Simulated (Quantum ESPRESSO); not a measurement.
# Angle-resolved view of monolayer T-ZrS2, strain -1 %, part 3 of 3

Aim: the bands that angle-resolved photoemission would see on monolayer T-ZrS2, strain -1 %, and the vacuum level.

Quantum ESPRESSO 7.5; DFT, PBEsol, plane waves, ultrasoft GBRV pseudopotentials, scalar-relativistic.

So far, gap on the k-mesh (eV): step 2 (relaxation) 0.916; step 3 (self-consistent run) 0.925.

## Step 5: Bands by layer

The bands are solved at chosen points on the fixed potential, and their plane-wave coefficients give each state's share by layer.

Contents of bands.in:

```
&control
  calculation = 'bands'
  prefix = 'pes'
  outdir = './tmp'
  pseudo_dir = './pp'
  verbosity = 'high'
/
&system
  ibrav = 0
  nat = 3
  ntyp = 2
  ecutwfc = 40.0
  ecutrho = 200.0
  occupations = 'smearing'
  nbnd = 20
  smearing = 'fd'
  degauss = 0.00147
/
&electrons
  conv_thr = 1.8e-08
  mixing_beta = 0.3
  electron_maxstep = 120
  mixing_mode = 'local-TF'
  diago_full_acc = .true.
/
ATOMIC_SPECIES
S 32.0600 s_pbesol_v1.4.uspp.F.UPF
Zr 91.2240 zr_pbesol_v1.uspp.F.UPF
CELL_PARAMETERS angstrom
 3.593699040 0.000000000 0.000000000
 -1.796849520 3.112233210 0.000000000
 0.000000000 0.000000000 17.915639090
ATOMIC_POSITIONS crystal
S 0.333333330 0.666666670 0.581468440
Zr 0.000000000 0.000000000 0.500000000
S 0.666666670 0.333333330 0.418531560
K_POINTS crystal
48
 0.33333333 0.33333333 0.00000000 1
 0.31666667 0.31666667 0.00000000 1
 0.30000000 0.30000000 0.00000000 1
 0.28333333 0.28333333 0.00000000 1
 0.26666667 0.26666667 0.00000000 1
 0.25000000 0.25000000 0.00000000 1
 ! [... 40 more points ...]
 0.36666667 0.26666667 0.00000000 1
 0.35000000 0.30000000 0.00000000 1
```

The run is started by

```bash
$ OMP_NUM_THREADS=1 mpirun -n 4 pw.x -nk 4 -in bands.in > bands.out
```

The log of the run:

```text
[banner, memory and clock lines left out]
Program PWSCF v.7.5 starts

          URL

     Atomic positions and unit cell read from directory:
     ./tmp/pes.save/

     Message from routine setup:
     using ibrav=0 with symmetry is DISCOURAGED, use correct ibrav instead

     G-vector sticks info

     bravais-lattice index     =            0
     lattice parameter (alat)  =       6.7911  a.u.
     unit-cell volume          =    1352.2056 (a.u.)^3
     number of atoms/cell      =            3
     number of atomic types    =            2
     number of electrons       =        24.00
     number of Kohn-Sham states=           20
     kinetic-energy cutoff     =      40.0000  Ry
     charge density cutoff     =     200.0000  Ry
     Exchange-correlation= SLA  PW   PSX  PSC
                           (   1   4  10   8   0   0   0)

     celldm(1)=   6.791107  celldm(2)=   0.000000  celldm(3)=   0.000000
     celldm(4)=   0.000000  celldm(5)=   0.000000  celldm(6)=   0.000000

     crystal axes: (cart. coord. in units of alat)
               a(1) = (   1.000000   0.000000   0.000000 )
               a(2) = (  -0.500000   0.866025   0.000000 )
               a(3) = (   0.000000   0.000000   4.985292 )

     reciprocal axes: (cart. coord. in units 2 pi/alat)
               b(1) = (  1.000000  0.577351 -0.000000 )
               b(2) = (  0.000000  1.154701  0.000000 )
               b(3) = (  0.000000 -0.000000  0.200590 )

     PseudoPot. # 1 for S  read from file:
     ./pp/s_pbesol_v1.4.uspp.F.UPF
     Pseudo is Ultrasoft + core correction, Zval =  6.0
     Generated by new atomic code, or converted to UPF format
     Using radial grid of  907 points,  6 beta functions with:
                l(1) =   0
                l(2) =   0
                l(3) =   1
                l(4) =   1
                l(5) =   2
                l(6) =   2
     Q(r) pseudized with  8 coefficients,  rinner =    1.300   1.300   1.300
                                                       1.300   1.300

     PseudoPot. # 2 for Zr read from file:
     ./pp/zr_pbesol_v1.uspp.F.UPF
     Pseudo is Ultrasoft + core correction, Zval = 12.0
     Generated by new atomic code, or converted to UPF format
     Using radial grid of  887 points,  6 beta functions with:
                l(1) =   0
                l(2) =   0
                l(3) =   1
                l(4) =   1
                l(5) =   2
                l(6) =   2
     Q(r) pseudized with  6 coefficients,  rinner =    1.200   1.200   1.200
                                                       1.200   1.200

     atomic species   valence    mass     pseudopotential
     S                 6.00    32.06000     S ( 1.00)
     Zr               12.00    91.22400     Zr( 1.00)

     12 Sym. Ops., with inversion, found

                                    s                        frac. trans.

      isym =  1     identity

 cryst.   s( 1) = (     1          0          0      )
                  (     0          1          0      )
                  (     0          0          1      )

 cart.    s( 1) = (  1.0000000 -0.0000000  0.0000000 )
                  (  0.0000000  1.0000000  0.0000000 )
                  (  0.0000000  0.0000000  1.0000000 )

      isym =  2     180 deg rotation - cart. axis [1,0,0]

 cryst.   s( 2) = (     1          0          0      )
                  (    -1         -1          0      )
                  (     0          0         -1      )

 cart.    s( 2) = (  1.0000000  0.0000000  0.0000000 )
                  (  0.0000000 -1.0000000  0.0000000 )
                  (  0.0000000  0.0000000 -1.0000000 )

      isym =  3     120 deg rotation - cryst. axis [0,0,1]

 cryst.   s( 3) = (     0          1          0      )
                  (    -1         -1          0      )
                  (     0          0          1      )

 cart.    s( 3) = ( -0.5000000 -0.8660258  0.0000000 )
[...]
isym =  4     120 deg rotation - cryst. axis [0,0,-1]

 cryst.   s( 4) = (    -1         -1          0      )
[...]
cart.    s( 4) = ( -0.5000000  0.8660258  0.0000000 )
[...]
isym =  5     180 deg rotation - cryst. axis [0,1,0]

 cryst.   s( 5) = (    -1         -1          0      )
[...]
cart.    s( 5) = ( -0.5000000 -0.8660258  0.0000000 )
[...]
isym =  6     180 deg rotation - cryst. axis [1,1,0]

 cryst.   s( 6) = (     0          1          0      )
[...]
cart.    s( 6) = ( -0.5000000  0.8660258  0.0000000 )
[...]
isym =  7     inversion

 cryst.   s( 7) = (    -1          0          0      )
[...]
cart.    s( 7) = ( -1.0000000  0.0000000  0.0000000 )
[...]
isym =  8     inv. 180 deg rotation - cart. axis [1,0,0]

 cryst.   s( 8) = (    -1          0          0      )
[...]
cart.    s( 8) = ( -1.0000000 -0.0000000  0.0000000 )
[...]
isym =  9     inv. 120 deg rotation - cryst. axis [0,0,1]

 cryst.   s( 9) = (     0         -1          0      )
[...]
cart.    s( 9) = (  0.5000000  0.8660258  0.0000000 )
[...]
isym = 10     inv. 120 deg rotation - cryst. axis [0,0,-1]

 cryst.   s(10) = (     1          1          0      )
[...]
2        Zr     tau(   2) = (  0.0000000  0.0000000  0.5000000  )
         3        S      tau(   3) = (  0.6666667  0.3333333  0.4185316  )

     number of k points=    48  Fermi-Dirac smearing, width (Ry)=  0.0015
                       cart. coord. in units 2pi/alat
        k(    1) = (   0.3333333   0.5773505   0.0000000), wk =   0.0416667
        k(    2) = (   0.3166667   0.5484830   0.0000000), wk =   0.0416667
        k(    3) = (   0.3000000   0.5196155   0.0000000), wk =   0.0416667
        k(    4) = (   0.2833333   0.4907480   0.0000000), wk =   0.0416667
        k(    5) = (   0.2666667   0.4618804   0.0000000), wk =   0.0416667
        k(    6) = (   0.2500000   0.4330129   0.0000000), wk =   0.0416667
        k(    7) = (   0.2333333   0.4041454   0.0000000), wk =   0.0416667
        k(    8) = (   0.2166667   0.3752779   0.0000000), wk =   0.0416667
        k(    9) = (   0.2000000   0.3464103   0.0000000), wk =   0.0416667
        k(   10) = (   0.1833333   0.3175428   0.0000000), wk =   0.0416667
[...]
cryst. coord.
[...]
k(   44) = (   0.4166667   0.1666667   0.0000000), wk =   0.0416667
        k(   45) = (   0.4000000   0.2000000   0.0000000), wk =   0.0416667
        k(   46) = (   0.3833333   0.2333333   0.0000000), wk =   0.0416667
        k(   47) = (   0.3666667   0.2666667   0.0000000), wk =   0.0416667
        k(   48) = (   0.3500000   0.3000000   0.0000000), wk =   0.0416667

     Dense  grid:    64605 G-vectors     FFT dimensions: (  32,  32, 160)

     Smooth grid:    46355 G-vectors     FFT dimensions: (  27,  27, 144)

     Dynamical RAM for                 wfc:       1.76 MB

     Dynamical RAM for     wfc (w. buffer):       1.76 MB

     Dynamical RAM for           str. fact:       1.97 MB

     Dynamical RAM for           local pot:       0.00 MB

     Dynamical RAM for          nlocal pot:       4.76 MB

     Dynamical RAM for                qrad:       2.27 MB

     Dynamical RAM for          rho,v,vnew:       6.71 MB

     Dynamical RAM for           G-vectors:       4.05 MB

     Dynamical RAM for          h,s,v(r/c):       0.07 MB

     Dynamical RAM for          <psi|beta>:       0.02 MB

     Dynamical RAM for                 psi:       3.53 MB

     Dynamical RAM for                hpsi:       3.53 MB

     Dynamical RAM for                spsi:       3.53 MB

     Dynamical RAM for      wfcinit/wfcrot:       3.54 MB

     Dynamical RAM for           addusdens:      47.07 MB

     The potential is recalculated from file :
     ./tmp/pes.save/charge-density

     negative rho (up, down):  6.273E-02 0.000E+00
     Starting wfcs are   21 randomized atomic wfcs

     Band Structure Calculation
     Davidson diagonalization with overlap

     Computing kpt #:     1  of    12 on this pool

     Computing kpt #:     2  of    12 on this pool

     Computing kpt #:     3  of    12 on this pool

     Computing kpt #:     4  of    12 on this pool

     Computing kpt #:     5  of    12 on this pool

     Computing kpt #:     6  of    12 on this pool

     Computing kpt #:     7  of    12 on this pool

     Computing kpt #:     8  of    12 on this pool

     Computing kpt #:     9  of    12 on this pool

     Computing kpt #:    10  of    12 on this pool

     Computing kpt #:    11  of    12 on this pool

     Computing kpt #:    12  of    12 on this pool

     ethr =  7.50E-11,  avg # of iterations = 62.0

     End of band structure calculation

          k = 0.3333 0.5774 0.0000 (  5769 PWs)   bands (ev):

   -50.4490 -28.6542 -28.6542 -28.5269 -13.1428 -13.1428  -5.2629  -5.2629
    -5.0884  -3.7808  -3.7808  -3.5091   0.6536   1.3659   1.3659   3.6529
     3.6529   6.7637   7.2538   7.3451

          k = 0.3167 0.5485 0.0000 (  5785 PWs)   bands (ev):

   -50.4491 -28.6702 -28.6365 -28.5272 -13.1752 -13.1161  -5.3616  -5.2590
    -4.9695  -3.8334  -3.7701  -3.4698   0.6294   1.2777   1.4765   3.4687
     3.8559   6.7524   7.0432   7.1984

          k = 0.3000 0.5196 0.0000 (  5767 PWs)   bands (ev):

   -50.4495 -28.6827 -28.6184 -28.5281 -13.2049 -13.1052  -5.4769  -5.2473
    -4.7963  -3.9116  -3.7837  -3.3827   0.5819   1.1844   1.6084   3.3074
     4.0657   6.7159   6.8081   7.0086

          k = 0.2833 0.4907 0.0000 (  5777 PWs)   bands (ev):

   -50.4501 -28.6910 -28.6004 -28.5298 -13.2309 -13.1125  -5.5529  -5.2334
    -4.6268  -3.9791  -3.8235  -3.2742   0.5311   1.0886   1.7295   3.1780
     4.2547   6.5943   6.6319   6.8504

          k = 0.2667 0.4619 0.0000 (  5769 PWs)   bands (ev):

   -50.4510 -28.6948 -28.5827 -28.5321 -13.2526 -13.1396  -5.5830  -5.2233
    -4.4731  -4.0184  -3.8867  -3.1528   0.4812   0.9923   1.8248   3.0803
     4.3870   6.4223   6.4897   6.7670

          k = 0.2500 0.4330 0.0000 (  5771 PWs)   bands (ev):

[...]
4.4232   6.3104   6.3331   6.7252

          k = 0.2333 0.4041 0.0000 (  5783 PWs)   bands (ev):

[...]
4.3437   6.1613   6.2480   6.7164

          k = 0.2167 0.3753 0.0000 (  5773 PWs)   bands (ev):

[...]
4.1662   5.9557   6.1784   6.7244

          k = 0.2000 0.3464 0.0000 (  5793 PWs)   bands (ev):

[...]
3.9287   5.7237   6.0479   6.6114

          k = 0.1833 0.3175 0.0000 (  5769 PWs)   bands (ev):

[...]
3.6663   5.4834   5.8576   6.4065

[...]
k = 0.4167 0.4330 0.0000 (  5783 PWs)   bands (ev):

[...]
4.5265   5.4929   6.1419   7.2988

          k = 0.4000 0.4619 0.0000 (  5767 PWs)   bands (ev):

[...]
4.3891   5.8359   6.3785   7.2690

          k = 0.3833 0.4907 0.0000 (  5787 PWs)   bands (ev):

[...]
-4.5004  -3.9213  -3.8810  -3.2920   0.3276   1.4720   1.5593   3.2839
     4.2259   6.1969   6.5741   7.2899

          k = 0.3667 0.5196 0.0000 (  5793 PWs)   bands (ev):

   -50.4494 -28.6877 -28.6149 -28.5279 -13.2296 -13.0741  -5.5488  -5.2327
    -4.7362  -3.8536  -3.8488  -3.3821   0.4983   1.3683   1.5104   3.3513
     4.0428   6.5686   6.6956   7.3526

          k = 0.3500 0.5485 0.0000 (  5787 PWs)   bands (ev):

   -50.4491 -28.6714 -28.6355 -28.5272 -13.1818 -13.1087  -5.3794  -5.2550
    -4.9552  -3.8100  -3.7961  -3.4681   0.6156   1.3233   1.4449   3.4787
     3.8483   6.7499   6.9415   7.3947

     XML data file, pseudopotentials, collected wavefunctions

                                        0.00s GPU  (     793 calls)
```

Wall time 29 s (4 MPI ranks of Arm Neoverse V1, shared host); 1.9 min of CPU time.

A(k,E), total over k along the path and E. Zero: valence-band maximum.

Ten even steps from '0' (0.01 eV⁻¹) to '9' (3.39 eV⁻¹), each cell a mean:
```
001444466430002444400000000000
000122000000000000000244420000
344323441000000001357754578753
654210014420001357631000000146
444666542234444441000000000144
000123457888788520000000003300
000000000001211124443211341000
000000000000000000001233100000
000000000004741000000000000000
000001344576257764200000000000
000244115664446635688655410000
444211444200000120001344586444
998888541000000024111111137999
125665344458886445898899976521
763335865441113455554444444367
777764334442123444442000001477
000000000012331000003432244200
000000000000000000000012200000
000000000000000000000000000000
000000000000000000000000000000
000000000000000000000000000000
000000000000000000000000000000
```
Columns: k along the path (Å⁻¹) from 0 to 2.76; rows upwards: E (eV) from -7.23 to 4.82.

A(k,E), top over k along the path and E. Zero: valence-band maximum.

Ten even steps from '0' (0.00 eV⁻¹) to '9' (1.03 eV⁻¹), each cell a mean:
```
001233455430002433300000000000
000000000000000000000000000000
110001220000000001233100011211
222100002310001334310000000012
112344331123443220000000000011
000012234443233210000000002100
000000000000100012322110221000
000000000000000000001122100000
000000000005951000000000000000
000001444687369765300000000000
000355225774446645799766410000
555211445200000230001344586555
988799641000000024111111127999
015654344346664345888778875521
753225754331112344455544444357
666664223331113343342000001366
000000000002221000003322233200
000000000000000000000012100000
000000000000000000000000000000
000000000000000000000000000000
000000000000000000000000000000
000000000000000000000000000000
```
Columns: k along the path (Å⁻¹) from 0 to 2.76; rows upwards: E (eV) from -7.23 to 4.82.

A(k,E), middle over k along the path and E. Zero: valence-band maximum.

Ten even steps from '_' (0.00 eV⁻¹) to '@' (1.82 eV⁻¹), each cell a mean:
```
____..::::----====--::______..------::______________________
______..::::______________________________::==++++::________
--==++++----==--__________________..::++%%@@######@@@@%%++--
**==--::________::::..________::--****==::____________::==**
========++====--::..::::::::::====..__________________..--==
______..::::--==**##%%%%%%%%##==::__________________::::____
______________________..::..__..::----::::..____..::..______
________________________________________..........__________
____________________________________________________________
______________..........____........________________________
________....____....................::::::........__________
__....______......________________________........::......__
====----::::::..__________________..______________..::--====
____..::::::..::::::--++++++--::::::--====----------::..____
::........::====----::..__..::--------::..................::
::::::::::::::::------......::--------::..____________..::::
______________________::::::..__________................____
______________________________________________..____________
____________________________________________________________
____________________________________________________________
____________________________________________________________
____________________________________________________________
```
Columns: k along the path (Å⁻¹) from 0 to 2.76; rows upwards: E (eV) from -7.23 to 4.82.

Peaks of A(k,E) at the labelled points: for each region the eleven nearest the zero at most, each over 6 % of that point's highest, and the highest may be left out; weight and spread sum the levels within three half widths or 0.3 eV, so near peaks share levels. Peaks of the spectral function, the first 40 of 57 rows:

| point | weight on | E (eV) | A (1/eV) | weight near the peak | rms spread of levels (eV) |
| --- | --- | --- | --- | --- | --- |
| K | total | -3.47 | 8.654 | 3 | 0.082 |
| K | total | -3.31 | 5.479 | 3 | 0.082 |
| K | total | -1.99 | 8.276 | 3 | 0.128 |
| K | total | -1.71 | 4.624 | 3 | 0.128 |
| K | total | 2.45 | 4.09 | 1 | 0 |
| K | total | 3.17 | 7.934 | 2 | 0 |
| K | top | -3.47 | 2.365 | 0.854 | 0.084 |
| K | top | -3.31 | 1.648 | 0.854 | 0.084 |
| K | top | -1.99 | 2.264 | 0.919 | 0.134 |
| K | top | -1.71 | 1.684 | 0.919 | 0.134 |
| K | top | 2.45 | 0.359 | 0.086 | 0 |
| K | top | 3.17 | 1.117 | 0.282 | 0 |
| K | middle | -3.47 | 1.486 | 0.476 | 0.077 |
| K | middle | -1.99 | 2.233 | 0.608 | 0.075 |
| K | middle | 2.45 | 2.109 | 0.517 | 0 |
| K | middle | 3.17 | 4.081 | 1.03 | 0 |
| Γ | total | -4.03 | 3.993 | 1 | 0 |
| Γ | total | -2.71 | 7.988 | 2 | 0 |
| Γ | total | -1.03 | 4.05 | 1 | 0 |
| Γ | total | 0.01 | 7.902 | 2 | 0 |
| Γ | total | 1.61 | 8.017 | 2 | 0 |
| Γ | total | 2.47 | 4.07 | 1 | 0 |
| Γ | top | -4.03 | 0.98 | 0.246 | 0 |
| Γ | top | -2.71 | 1.816 | 0.454 | 0 |
| Γ | top | -1.03 | 1.237 | 0.305 | 0 |
| Γ | top | 0.01 | 3.144 | 0.798 | 0 |
| Γ | top | 1.61 | 0.856 | 0.21 | 0 |
| Γ | top | 2.47 | 1.112 | 0.276 | 0 |
| Γ | middle | -4.03 | 1.628 | 0.409 | 0 |
| Γ | middle | -2.71 | 2.875 | 0.721 | 0 |
| Γ | middle | -1.03 | 0.786 | 0.194 | 0 |
| Γ | middle | 0.01 | 0.5 | 0.122 | 0 |
| Γ | middle | 1.61 | 4.559 | 1.144 | 0 |
| Γ | middle | 2.47 | 0.996 | 0.24 | 0 |
| M | total | -4.53 | 3.967 | 1 | 0 |
| M | total | -2.93 | 4.222 | 1 | 0 |
| M | total | -2.51 | 7.534 | 2 | 0.023 |
| M | total | -1.29 | 4.195 | 1 | 0 |
| M | total | -0.95 | 4.218 | 1 | 0 |
| M | total | 0.93 | 3.994 | 1 | 0 |

States with weight above 0.08 nearest the zero at K of the zone, within the window kept, -4.5 to 4.9 eV (levels that the program groups as degenerate share a row):

| E (eV) | weight, total | weight, top | weight, middle |
| --- | --- | --- | --- |
| -3.47 | 2.00 | 0.54 | 0.35 |
| -3.29 | 1.00 | 0.31 | 0.12 |
| -1.98 | 2.00 | 0.54 | 0.56 |
| -1.71 | 1.00 | 0.38 | 0.05 |
| 2.45 | 1.00 | 0.09 | 0.52 |
| 3.16 | 2.00 | 0.28 | 1.03 |

States with weight above 0.08 nearest the zero at Γ of the zone, within the window kept, -4.5 to 4.9 eV (levels that the program groups as degenerate share a row):

| E (eV) | weight, total | weight, top | weight, middle |
| --- | --- | --- | --- |
| -4.02 | 1.00 | 0.25 | 0.41 |
| -2.71 | 2.00 | 0.45 | 0.72 |
| -1.03 | 1.00 | 0.30 | 0.19 |
| 0.00 | 2.00 | 0.80 | 0.12 |
| 1.61 | 2.00 | 0.21 | 1.14 |
| 2.47 | 1.00 | 0.28 | 0.24 |

States with weight above 0.08 nearest the zero at M of the zone, within the window kept, -4.5 to 4.9 eV (levels that the program groups as degenerate share a row):

| E (eV) | weight, total | weight, top | weight, middle |
| --- | --- | --- | --- |
| -4.54 | 1.00 | 0.26 | 0.23 |
| -2.94 | 1.00 | 0.33 | 0.12 |
| -2.53 | 1.00 | 0.26 | 0.16 |
| -2.49 | 1.00 | 0.27 | 0.28 |
| -1.30 | 1.00 | 0.30 | 0.20 |
| -0.95 | 1.00 | 0.34 | 0.09 |
| 0.93 | 1.00 | 0.21 | 0.29 |
| 3.54 | 1.00 | 0.02 | 0.80 |
| 3.91 | 1.00 | 0.05 | 0.64 |

## Step 6: Outcome

```
ionisation potential          : 6.31 eV
electron affinity (Kohn–Sham) : 5.38 eV
```

What this shows: The valence top of monolayer T-ZrS2, strain -1 % lies 6.31 eV below the vacuum and the lowest empty level 5.38 eV. The gap on the path is indirect, from Γ to M. The strain counts from the parent's lattice, not from this functional's own. The affinity uses the Kohn–Sham gap, which is too small, so the true affinity is lower and the true ionisation potential usually higher.

[Logs are printed without paths, hosts, clocks, repeated set-up lines and the standing remarks that a program may print on its own settings, such as how far it seeks lower states.]

[Hosts, paths, dates, database ids (printed as entryN), source tags and the programs' standing remarks are cut or masked in the printed files.]

[Maps of the electrostatic potential energy from the unnamed code leave out the sawtooth potential of an applied field or a dipole correction, so their vacuum need not be flat; work functions include it.]
